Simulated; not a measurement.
# BN (F-43m): energy less the reference against strain, fitted and tested on a withheld row

System: BN (F-43m), 1 B and 1 N in the cell. From the study “BN (F-43m): modes against biaxial strain in the (001) plane”.

Method: DFT LDA, scalar-relativistic, plane waves, PAW; PAW set soft_1. Settings shared by all rows: cutoff 420 eV. The PAW files were made for PBE; the program adapts parts of them to the functional of the run, but their partial waves stay those of PBE, an approximation that was not tested in this session. Only the zone centre was solved, so an instability at another wavevector cannot show here.

Stress is positive in compression; energies are extrapolated to zero smearing, and E0 is that at rest; the axis is the normal of the plane; the edges not held and the atoms are relaxed in each cell.

Results; the value marked ? is withheld:

| strain (%) | energy less the reference (meV/atom) |
| --- | --- |
| -4 | 57.61 |
| -3 | 31.75 |
| -2 | ? |
| -1 | 3.38 |
| 0 | 0.00 |
| 1 | 3.24 |
| 2 | 12.73 |
| 3 | 28.06 |
| 4 | 48.90 |

Q: Choose a law, fit it, and give the withheld energy less the reference (strain = -2 %).

**Law.** Counted from rest, the energy starts with the square of the strain, and a cubic term holds the first anharmonic part. In symbols, E = c2 x² + c3 x³, x in %, with energy less the reference in meV/atom.

**Fit.** Least squares on 7 rows gives c2 = 3.3268 and c3 = -0.068117.

| strain (%) | computed | fit | computed − fit |
| --- | --- | --- | --- |
| -4 | 57.61 | 57.588 | 0.022 |
| -3 | 31.75 | 31.780 | -0.030 |
| -1 | 3.38 | 3.395 | -0.015 |
| 1 | 3.24 | 3.259 | -0.019 |
| 2 | 12.73 | 12.762 | -0.032 |
| 3 | 28.06 | 28.102 | -0.042 |
| 4 | 48.90 | 48.869 | 0.031 |

The cubic term is negative, so stretching costs less than compression of the same size.

**Prediction.** At strain = -2 % the law predicts 13.852 meV/atom. The computed value is 13.80 meV/atom, 0.052 below the prediction. The row lies between fitted rows, so this is an interpolation. The miss is 1.8 times the rms residual of the fit, 0.029.

Wall times in the study that this comes from, which may hold more runs than are used here (LDA, BN, 2 atoms, cutoff 420 eV), all on 4 threads of AMD EPYC (Zen 3), shared host:

| run | k-mesh | runs | wall time |
| --- | --- | --- | --- |
| cell relaxation | 10×10×10 | 1 | 3.4 s |
| cell relaxation | 12×12×12 | 10 | 2.4 to 16 s each |
| DFPT phonons | 12×12×12 | 9 | 8.6 to 38 s each |

[Hosts, paths, dates, database ids (printed as entryN), source tags and the programs' standing remarks are cut or masked in the printed files.]
